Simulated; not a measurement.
## Surface bands of Pd(100), 13 layers

Aim: the slab bands of Pd(100), 13 layers, with their weight on the outer layers.

Program: an electronic-structure code. Level of theory: plane-wave DFT, LDA, built-in PAW, in the first sound run; inputs show where later runs differ. Results are calculated unless marked as measured.

The experiments to compare with:

For Pd (clean (100) face, a compiled value), “Anisotropic work function of elemental crystals” (2019, arxiv:1902.07811) quotes earlier work: work function (clean (100) face, a compiled value) 5.48 eV.

### Step 1. Set-up

The cell holds 13 atoms: 13 Pd. Cell: a = 2.751 Å, b = 2.751 Å, c = 41.340 Å, α = 90.0°, β = 90.0°, γ = 90.0°. Vacuum lies along c.

### Step 2. Relaxation

The structure is relaxed first, because levels and dipoles at a surface follow the positions of the outer atoms.

The input, input.yaml:

```yaml
crystal:
  lattice:
    - [2.7506453788, 0.0, 0.0]
    - [0.0, 2.7506453788, 0.0]
    - [0.0, 0.0, 41.34]
  atoms:
    - { symbol: Pd, position: [0.0, 0.0, 0.2177068215] }
    - { symbol: Pd, position: [0.5, 0.5, 0.2647556846] }
    - { symbol: Pd, position: [0.0, 0.0, 0.3118045477] }
    - { symbol: Pd, position: [0.5, 0.5, 0.3588534107] }
    - { symbol: Pd, position: [0.0, 0.0, 0.4059022738] }
    - { symbol: Pd, position: [0.5, 0.5, 0.4529511369] }
    - { symbol: Pd, position: [0.0, 0.0, 0.5] }
    - { symbol: Pd, position: [0.5, 0.5, 0.5470488631] }
    - { symbol: Pd, position: [0.0, 0.0, 0.5940977262] }
    - { symbol: Pd, position: [0.5, 0.5, 0.6411465893] }
    - { symbol: Pd, position: [0.0, 0.0, 0.6881954523] }
    - { symbol: Pd, position: [0.5, 0.5, 0.7352443154] }
    - { symbol: Pd, position: [0.0, 0.0, 0.7822931785] }
kpoints:
  mp_grid: { grid: [14, 14, 1] }
hamiltonian:
  xc: lda
scf:
  occupations: { method: fermi_dirac, width: 0.1 }
  convergence: { dr2_threshold: 1.0e-08 }
efield:
  axis: 3
  dipole_correction: true
  ramp_position: 0.97
  ramp_width: 0.06
relax:
  f_tol: 0.01
  max_steps: 60
  constraints: [{ sites: [3, 4, 5, 6, 7, 8, 9] }]
output:
  write_potential: true
  write_density: true
  volumetric_format: npy
```

Launch:

```
$ dft run input.yaml --threads 4 --pin off --max-ram 12288MiB --backend cpu --events-out ev --progress --plain --runs-dir out
```

Numbers of over 12 decimals in the logs are rounded to 6 here.

Log:

```text
Engine: dft, aarch64-unknown-linux-gnu
Pseudopotentials: kind: paw
Pseudopotential: Pd, paw, valence charge 18, recommended cutoff 420 eV (normal), Pd.paw
Functional definition: SPW92
  exchange = slater_x
  correlation = pw_c
Crystal: 13 atoms, lattice volume = 312.781 Å³
Basis set: ecut = 420 eV, 6239 PW (Γ)
Bands: 141, of which v1, the nominal top of the filled ones, is band 117 counted from 1 (116 counted from 0)
Symmetry: 8 space group operations
k-points: 36 of 196
Non-local potential: Pd, projectors of the file, l = 0: 2, l = 1: 2, l = 2: 2, l = 3: 1
PAW form: soft (Blöchl's): semilocal exchange-correlation on the pseudo side does not see the compensation charge
PAW frozen core: Pd, regenerated for the run's functional, and the local potential with it (the file was generated under x = pbe(κ = 0.804, μ = 0.219515), c = pbe(β = 0.066725))
PAW one-centre angular grid: Pd, 590 points (default); XC on 64 Gauss nodes
Initial density: superposition of atomic densities (neutral atoms: chi_scale 0, normalization atom), corrected by the library's trained network
Initial wavefunctions: pseudopotential atomic-orbital guess
Functional: x = slater, c = lda
SCF iter   1: F=—  HF=-88977.992378 eV  |F-HF|=—  |Δ(HF+E_count)|=         —  Δρ=2.02e-2  dr2=3.78e1  ethr=1.77e-3  p=-0.000 e·Å  D=-1.72e-13 V/Å  ΔV_dip=0.00 eV  dr2_dipole=1.71e-7  V_vac-E_F(+/−)=4.83/4.83 eV  ⟨swp⟩=6.8  Hψ=19822  notcnv=0  defer=154
efield: sawtooth ramp at fractional position 0.9700 (set: `efield.ramp_position`, or a place that a band, a saddle search or an elastic batch's reference lends), width 0.0600; the density the first Hamiltonian is built on has a dipole p = -0.000 e·Å; the dipole correction subtracts the counter field D = -1.72e-13 V/Å, which shifts the + side's vacuum level by +0.00 eV against the − side's; the planar-averaged density in the ramp window peaks in size at 1.2e-5 e/Å³
preconditioner: auto → LDOS  [metal: Δε(μ)=0.007 eV  Ē_g=7.796 eV  σ=0.100 eV  W_gap=0.02  n_scr=102 (ndim 8)  ℏωp=23.9 eV  f_vac=0.368  D(μ)=26.40/eV (n_scr^D=330)  β→1.0]
SCF iter   2: F=—  HF=-88977.909965 eV  |F-HF|=—  |Δ(HF+E_count)|=   8.24e-2  Δρ=1.41e-2  dr2=5.95e-1  ethr=1.77e-3  p=0.000 e·Å  D=3.60e-6 V/Å  ΔV_dip=-0.00 eV  dr2_dipole=2.04e-7  V_vac-E_F(+/−)=5.70/5.70 eV  ⟨swp⟩=3.0  Hψ=8532  notcnv=0  defer=347
SCF iter   3: F=—  HF=-88977.769859 eV  |F-HF|=—  |Δ(HF+E_count)|=   1.40e-1  Δρ=2.02e-3  dr2=4.58e-2  ethr=2.54e-4  p=0.000 e·Å  D=2.00e-6 V/Å  ΔV_dip=-0.00 eV  dr2_dipole=9.64e-8  V_vac-E_F(+/−)=5.50/5.50 eV  ⟨swp⟩=2.0  Hψ=7513  notcnv=0  defer=347
SCF iter   4: F=—  HF=-88977.769015 eV  |F-HF|=—  |Δ(HF+E_count)|=   8.44e-4  Δρ=1.01e-3  dr2=2.06e-2  ethr=1.96e-5  p=0.000 e·Å  D=1.12e-6 V/Å  ΔV_dip=-0.00 eV  dr2_dipole=1.64e-8  V_vac-E_F(+/−)=5.49/5.49 eV  ⟨swp⟩=2.0  Hψ=7144  notcnv=0  defer=347
SCF iter   5: F=—  HF=-88977.768978 eV  |F-HF|=—  |Δ(HF+E_count)|=   3.74e-5  Δρ=6.27e-4  dr2=6.06e-3  ethr=8.79e-6  p=0.000 e·Å  D=5.86e-8 V/Å  ΔV_dip=-0.00 eV  dr2_dipole=3.76e-9  V_vac-E_F(+/−)=5.50/5.50 eV  ⟨swp⟩=1.6  Hψ=5442  notcnv=0  defer=347
SCF iter   6: F=—  HF=-88977.768869 eV  |F-HF|=—  |Δ(HF+E_count)|=   1.09e-4  Δρ=2.00e-4  dr2=3.49e-4  ethr=2.59e-6  p=-0.000 e·Å  D=-1.47e-7 V/Å  ΔV_dip=0.00 eV  dr2_dipole=8.77e-10  V_vac-E_F(+/−)=5.51/5.51 eV  ⟨swp⟩=1.6  Hψ=5603  notcnv=0  defer=347
SCF iter   7: F=—  HF=-88977.768919 eV  |F-HF|=—  |Δ(HF+E_count)|=   4.99e-5  Δρ=6.96e-5  dr2=4.77e-5  ethr=1.49e-7  p=-0.000 e·Å  D=-1.64e-7 V/Å  ΔV_dip=0.00 eV  dr2_dipole=1.84e-12  V_vac-E_F(+/−)=5.51/5.51 eV  ⟨swp⟩=1.8  Hψ=6033  notcnv=0  defer=347
SCF iter   8: F=—  HF=-88977.768941 eV  |F-HF|=—  |Δ(HF+E_count)|=   2.28e-5  Δρ=3.61e-5  dr2=1.23e-5  ethr=2.04e-8  p=-0.000 e·Å  D=-3.28e-8 V/Å  ΔV_dip=0.00 eV  dr2_dipole=2.19e-12  V_vac-E_F(+/−)=5.51/5.51 eV  ⟨swp⟩=2.1  Hψ=6467  notcnv=0  defer=347
SCF iter   9: F=—  HF=-88977.768884 eV  |F-HF|=—  |Δ(HF+E_count)|=   5.74e-5  Δρ=2.20e-5  dr2=3.49e-6  ethr=5.27e-9  p=-0.000 e·Å  D=-5.66e-9 V/Å  ΔV_dip=0.00 eV  dr2_dipole=4.96e-12  V_vac-E_F(+/−)=5.51/5.51 eV  ⟨swp⟩=2.0  Hψ=7071  notcnv=0  defer=341
SCF iter  10: F=—  HF=-88977.768884 eV  |F-HF|=—  |Δ(HF+E_count)|=   1.11e-7  Δρ=7.38e-6  dr2=3.68e-7  ethr=1.49e-9  p=-0.000 e·Å  D=-5.20e-9 V/Å  ΔV_dip=0.00 eV  dr2_dipole=6.98e-13  V_vac-E_F(+/−)=5.51/5.51 eV  ⟨swp⟩=2.1  Hψ=6440  notcnv=0  defer=341
SCF iter  11: F=—  HF=-88977.768884 eV  |F-HF|=—  |Δ(HF+E_count)|=   2.27e-7  Δρ=2.91e-6  dr2=7.45e-8  ethr=1.57e-10  p=0.000 e·Å  D=4.48e-9 V/Å  ΔV_dip=-0.00 eV  dr2_dipole=2.03e-12  V_vac-E_F(+/−)=5.51/5.51 eV  ⟨swp⟩=2.0  Hψ=6615  notcnv=0  defer=341
SCF iter  12: F=—  HF=-88977.768884 eV  |F-HF|=—  |Δ(HF+E_count)|=   3.23e-9  Δρ=1.61e-6  dr2=2.44e-8  ethr=3.18e-11  p=-0.000 e·Å  D=-7.23e-9 V/Å  ΔV_dip=0.00 eV  dr2_dipole=2.73e-15  V_vac-E_F(+/−)=5.51/5.51 eV  ⟨swp⟩=2.1  Hψ=6551  notcnv=0  defer=341
SCF iter  13: F=-88977.768884 eV  HF=-88977.768884 eV  |F-HF|=2.42e-9  |Δ(HF+E_count)|=   5.63e-9  Δρ=6.07e-7  dr2=3.23e-9  ethr=4.27e-12  p=-0.000 e·Å  D=-3.15e-9 V/Å  ΔV_dip=0.00 eV  dr2_dipole=1.27e-13  V_vac-E_F(+/−)=5.51/5.51 eV  ⟨swp⟩=8.9  Hψ=30900  notcnv=0
SCF 1 converged in 13 iterations: F = -88977.768884 eV  dr2 = 3.23e-9
  greatest PAW one-centre occupation: 0.998 electrons in one spin orbital (limit 2), on the Pd atom at site 0 (counted from 0), in its partial waves of l = 0
relax step   1: F+E_penalty+E_count = -88977.76888412 eV  Δ(F+E_penalty+E_count) = +0.000e0 eV  max|allowed force component| = 5.435e-1 eV/Å  Δτ_max = 0.0000 Å  (13 SCF iters, accepted)
Initial density: handed on by an earlier stage of this run
Initial wavefunctions: those handed on with the density
SCF iter   1: F=—  HF=-88978.114647 eV  |F-HF|=—  |Δ(HF+E_count)|=         —  Δρ=2.25e-2  dr2=2.24e1  ethr=3.10e-3  p=-0.000 e·Å  D=-3.15e-9 V/Å  ΔV_dip=0.00 eV  dr2_dipole=1.28e-10  V_vac-E_F(+/−)=5.45/5.45 eV  ⟨swp⟩=5.6  Hψ=13396  notcnv=0  defer=267
efield: sawtooth ramp at fractional position 0.9700 (set: `efield.ramp_position`, or a place that a band, a saddle search or an elastic batch's reference lends), width 0.0600; the density the first Hamiltonian is built on has a dipole p = -0.000 e·Å; the dipole correction subtracts the counter field D = -3.15e-9 V/Å, which shifts the + side's vacuum level by +0.00 eV against the − side's; the planar-averaged density in the ramp window peaks in size at 4.2e-6 e/Å³
preconditioner: auto → LDOS  [metal: Δε(μ)=0.001 eV  Ē_g=8.086 eV  σ=0.100 eV  W_gap=0.00  n_scr=102 (ndim 8)  ℏωp=23.9 eV  f_vac=0.375  D(μ)=25.55/eV (n_scr^D=322)  β→1.0]
[...]
efield: sawtooth ramp at fractional position 0.9700 (set: `efield.ramp_position`, or a place that a band, a saddle search or an elastic batch's reference lends), width 0.0600; the density the first Hamiltonian is built on has a dipole p = -0.000 e·Å; the dipole correction subtracts the counter field D = -4.60e-9 V/Å, which shifts the + side's vacuum level by +0.00 eV against the − side's; the planar-averaged density in the ramp window peaks in size at 1.5e-6 e/Å³
preconditioner: auto → LDOS  [metal: Δε(μ)=0.007 eV  Ē_g=8.134 eV  σ=0.100 eV  W_gap=0.02  n_scr=102 (ndim 8)  ℏωp=23.9 eV  f_vac=0.378  D(μ)=26.41/eV (n_scr^D=330)  β→1.0]
SCF iter   2: F=—  HF=-88977.890745 eV  |F-HF|=—  |Δ(HF+E_count)|=   7.14e-3  Δρ=3.16e-3  dr2=7.63e-2  ethr=8.02e-5  p=0.000 e·Å  D=8.95e-9 V/Å  ΔV_dip=-0.00 eV  dr2_dipole=3.02e-13  V_vac-E_F(+/−)=5.57/5.57 eV  ⟨swp⟩=2.1  Hψ=7524  notcnv=0  defer=365
SCF iter   3: F=—  HF=-88977.879130 eV  |F-HF|=—  |Δ(HF+E_count)|=   1.16e-2  Δρ=1.15e-3  dr2=9.09e-3  ethr=3.26e-5  p=0.000 e·Å  D=2.31e-8 V/Å  ΔV_dip=-0.00 eV  dr2_dipole=1.84e-12  V_vac-E_F(+/−)=5.48/5.48 eV  ⟨swp⟩=2.6  Hψ=8362  notcnv=0  defer=365
SCF iter   4: F=—  HF=-88977.877699 eV  |F-HF|=—  |Δ(HF+E_count)|=   1.43e-3  Δρ=3.18e-4  dr2=4.82e-4  ethr=3.89e-6  p=0.000 e·Å  D=3.74e-9 V/Å  ΔV_dip=-0.00 eV  dr2_dipole=2.40e-12  V_vac-E_F(+/−)=5.49/5.49 eV  ⟨swp⟩=2.2  Hψ=7397  notcnv=0  defer=365
SCF iter   5: F=—  HF=-88977.877631 eV  |F-HF|=—  |Δ(HF+E_count)|=   6.84e-5  Δρ=1.10e-4  dr2=1.78e-4  ethr=2.06e-7  p=0.000 e·Å  D=1.29e-8 V/Å  ΔV_dip=-0.00 eV  dr2_dipole=3.41e-11  V_vac-E_F(+/−)=5.50/5.50 eV  ⟨swp⟩=2.8  Hψ=7991  notcnv=0  defer=365
SCF iter   6: F=—  HF=-88977.877625 eV  |F-HF|=—  |Δ(HF+E_count)|=   5.37e-6  Δρ=7.89e-5  dr2=7.59e-5  ethr=7.63e-8  p=0.000 e·Å  D=6.85e-9 V/Å  ΔV_dip=-0.00 eV  dr2_dipole=1.25e-11  V_vac-E_F(+/−)=5.49/5.49 eV  ⟨swp⟩=1.3  Hψ=4820  notcnv=0  defer=365
SCF iter   7: F=—  HF=-88977.877625 eV  |F-HF|=—  |Δ(HF+E_count)|=   2.51e-7  Δρ=3.14e-5  dr2=7.45e-6  ethr=3.24e-8  p=-0.000 e·Å  D=-6.14e-9 V/Å  ΔV_dip=0.00 eV  dr2_dipole=3.48e-12  V_vac-E_F(+/−)=5.49/5.49 eV  ⟨swp⟩=1.5  Hψ=5547  notcnv=0  defer=365
SCF iter   8: F=—  HF=-88977.877572 eV  |F-HF|=—  |Δ(HF+E_count)|=   5.30e-5  Δρ=1.27e-5  dr2=1.40e-6  ethr=3.19e-9  p=-0.000 e·Å  D=-1.39e-9 V/Å  ΔV_dip=0.00 eV  dr2_dipole=1.42e-12  V_vac-E_F(+/−)=5.49/5.49 eV  ⟨swp⟩=1.5  Hψ=5688  notcnv=0  defer=365
SCF iter   9: F=—  HF=-88977.877572 eV  |F-HF|=—  |Δ(HF+E_count)|=   6.86e-8  Δρ=6.46e-6  dr2=4.64e-7  ethr=5.98e-10  p=-0.000 e·Å  D=-1.10e-9 V/Å  ΔV_dip=0.00 eV  dr2_dipole=9.56e-14  V_vac-E_F(+/−)=5.49/5.49 eV  ⟨swp⟩=1.4  Hψ=5123  notcnv=0  defer=365
SCF iter  10: F=—  HF=-88977.877572 eV  |F-HF|=—  |Δ(HF+E_count)|=   4.74e-9  Δρ=2.25e-6  dr2=3.06e-8  ethr=1.98e-10  p=0.000 e·Å  D=3.20e-9 V/Å  ΔV_dip=-0.00 eV  dr2_dipole=5.61e-14  V_vac-E_F(+/−)=5.49/5.49 eV  ⟨swp⟩=1.7  Hψ=5149  notcnv=0  defer=365
SCF iter  11: F=-88977.877572 eV  HF=-88977.877572 eV  |F-HF|=4.58e-9  |Δ(HF+E_count)|=   7.60e-9  Δρ=7.22e-7  dr2=6.07e-9  ethr=4.27e-12  p=-0.000 e·Å  D=-5.22e-9 V/Å  ΔV_dip=0.00 eV  dr2_dipole=4.62e-13  V_vac-E_F(+/−)=5.49/5.49 eV  ⟨swp⟩=9.7  Hψ=33207  notcnv=0
SCF 3 converged in 11 iterations: F = -88977.877572 eV  dr2 = 6.07e-9
relax step   3: F+E_penalty+E_count = -88977.87757199 eV  Δ(F+E_penalty+E_count) = -8.163e-3 eV  max|allowed force component| = 6.004e-3 eV/Å  Δτ_max = 0.0495 Å  (11 SCF iters, accepted)
NSCF: frozen V_eff on 36 k-points
the band table was solved once a step of the walk had ended and its energy, with any forces and stress, was formed, with the checks that follow a solve (23613 applications of the Hamiltonian). They found nothing against the state; the energy, forces and stress were not computed again (output.eigenvalues in the input reference)
WARN: The output density's exchange-correlation potential varies sharply where the density is thin. Do not read a vacuum level from v_tot or v_xc, or from such a field of the output density. On a cell that repeats whose density bears no net charge and no dipole along the vacuum's axis use v_es (v_loc + v_h of the components); under efield.dipole_correction with no amplitude use v_es + v_field, which holds any externa [...]
SCF converged after 11 iterations
Free energy (F): -88977.877572 eV
Harris-Foulkes:  -88977.877572 eV  (|F-HF|=4.58e-9)
Internal energy: -88977.043712 eV  (E = F + TS)
E sigma→0 (E₀):  -88977.460642 eV
Entropy (-TS):   -0.833860 eV (-64.143 meV/atom)
Fermi energy:    9.847646 eV
Dipole field:    D = -0.000001 V/Å  (p = -0.000001 e·Å, saw-weighted, corrected)
Work function:   Φ+ = 5.4933 eV   Φ− = 5.4933 eV
Levels:          The Fermi level and band energies are counted from a zero that moves with the ramp; work functions are not
--- Per-component energies (eV) ---
  E_band       = -4103.455179
  E_kinetic    = 6676.994899
  E_local      = -735920.566726  (includes V_loc(G=0)·N_el)
  E_nonlocal   = 2898.588528
  E_hartree    = 364651.035902
  E_xc         = -2179.025352
  E_vxc        = -2746.246700  (∫ρ·V_xc dr)
  E_paw        = -47096.183887  (= ΣΔE_a)
  E_vpaw       = -4314.304866  (= ΣTr[D̂ρ^β])
  E_aug_tail   = 0.002802  (compensation charges beyond the density's cutoff)
  E_efield     = 0.000000  (sawtooth field / dipole correction)
  E_vefield    = 0.000000  (∫n·V_field dr)
  E_ewald      = 321983.260583
  E_core_change = 8.849539  (= ΣΔE_core)
  E_smearing   = -0.833860  (= −TS)
  E_closure    = -0.000000  (closes the sum)
  Σ components = -88977.877572   (vs F -88977.877572, Δ=0.00e0)
--- Forces (eV/Å), atoms counted from 1 ---
  atom   1  Pd    -0.00000000     0.00000000    -0.00476045
  atom   2  Pd    -0.00000000     0.00000000     0.00575986
  atom   3  Pd     0.00000000     0.00000000    -0.00600392
  atom   4  Pd     0.00000000     0.00000000     0.34852793
  atom   5  Pd    -0.00000000     0.00000000     0.01534890
  atom   6  Pd     0.00000000     0.00000000     0.00991099
  atom   7  Pd    -0.00000000     0.00000000    -0.00000065
  atom   8  Pd    -0.00000000     0.00000000    -0.00991037
  atom   9  Pd     0.00000000     0.00000000    -0.01534906
  atom  10  Pd     0.00000000     0.00000000    -0.34852764
  atom  11  Pd     0.00000000     0.00000000     0.00600395
  atom  12  Pd     0.00000000     0.00000000    -0.00575994
  atom  13  Pd     0.00000000     0.00000000     0.00476074
  max |Σ_I F_I| component: 3.53e-7 eV/Å
--- Band table (eV; the first three rows and the last of 36) ---
  k-point 0: bands = [... 113 lower, 9.4453, 9.4453, 9.4912, 9.6210, 9.7272, 9.7586, 9.7586, 9.8029, ... 20 higher]
  k-point 1: bands = [... 113 lower, 9.3691, 9.4105, 9.5315, 9.5668, 9.5780, 9.6920, 9.7156, 9.7261, ... 20 higher]
  k-point 2: bands = [... 113 lower, 9.2010, 9.2542, 9.2699, 9.4289, 9.5104, 9.6226, 9.7413, 9.7523, ... 20 higher]
  k-point 35: bands = [... 113 lower, 10.1238, 10.1249, 10.3909, 10.3909, 13.2209, 13.2209, 13.7443, 13.7443, ... 20 higher]
--- Relaxed structure (3 steps of the walk, 3 accepted, 0 SCFs on fresh bases) ---
  F+E_penalty+E_count = -88977.87757199 eV   max|allowed force component| = 6.004e-3 eV/Å
  atoms:
    - { symbol: Pd, position: [0, 0.0, 0.223351] }
    - { symbol: Pd, position: [0.5, 0.5, 0.268046] }
    - { symbol: Pd, position: [0, 0.0, 0.313444] }
    - { symbol: Pd, position: [0.5, 0.5, 0.3588534107] }
    - { symbol: Pd, position: [0.0, 0.0, 0.405902] }
    - { symbol: Pd, position: [0.5, 0.5, 0.452951] }
    - { symbol: Pd, position: [0.0, 0.0, 0.5] }
    - { symbol: Pd, position: [0.5, 0.5, 0.5470488631] }
    - { symbol: Pd, position: [0.0, 0.0, 0.5940977262] }
    - { symbol: Pd, position: [0.5, 0.5, 0.6411465893] }
    - { symbol: Pd, position: [0, 0.0, 0.686556] }
    - { symbol: Pd, position: [0.5, 0.5, 0.731954] }
    - { symbol: Pd, position: [0, 0.0, 0.776649] }
```

Run time: 3.2 min. Hardware: 4 threads of Arm Neoverse V1, shared host; peak memory 1.8 GiB; 12 min of CPU time.

The steps of the relaxation:

| step | energy less that of the first step (eV) | largest force component (eV/Å) |
| --- | --- | --- |
| 1 | 0.0000 | 0.5435 |
| 2 | -0.1005 | 0.1722 |
| 3 | -0.1087 | 0.0060 |

The run keeps the 8 symmetry operations that it works with, so distortions that break them were not tested.

The atoms that moved most (Å):

| atom | dx | dy | dz | length |
| --- | --- | --- | --- | --- |
| Pd1 | 0.000 | 0.000 | 0.233 | 0.233 |
| Pd13 | 0.000 | 0.000 | -0.233 | 0.233 |
| Pd2 | 0.000 | 0.000 | 0.136 | 0.136 |
| Pd12 | 0.000 | 0.000 | -0.136 | 0.136 |
| Pd3 | 0.000 | 0.000 | 0.068 | 0.068 |
| Pd11 | 0.000 | 0.000 | -0.068 | 0.068 |

This step gave:

```yaml
energy_at_zero_smearing: -88977.4606 eV
work_function_upper_face: 5.493 eV
```

The relaxation took 3 steps and lowered the energy by 0.11 eV; the largest force on the free atoms ends at 0.0060 eV/Å.

The work function of the upper face is 5.49 eV.

(Part 1 of 3 ends here.)

[Logs are printed without paths, hosts, clocks, repeated set-up lines and the standing remarks that a program may print on its own settings, such as how far it seeks lower states.]

[Hosts, paths, dates, database ids (printed as entryN), source tags and the programs' standing remarks are cut or masked in the printed files.]

[Maps of the electrostatic potential energy from the program leave out the sawtooth potential of an applied field or a dipole correction, so their vacuum need not be flat; planar profiles and work functions include it.]
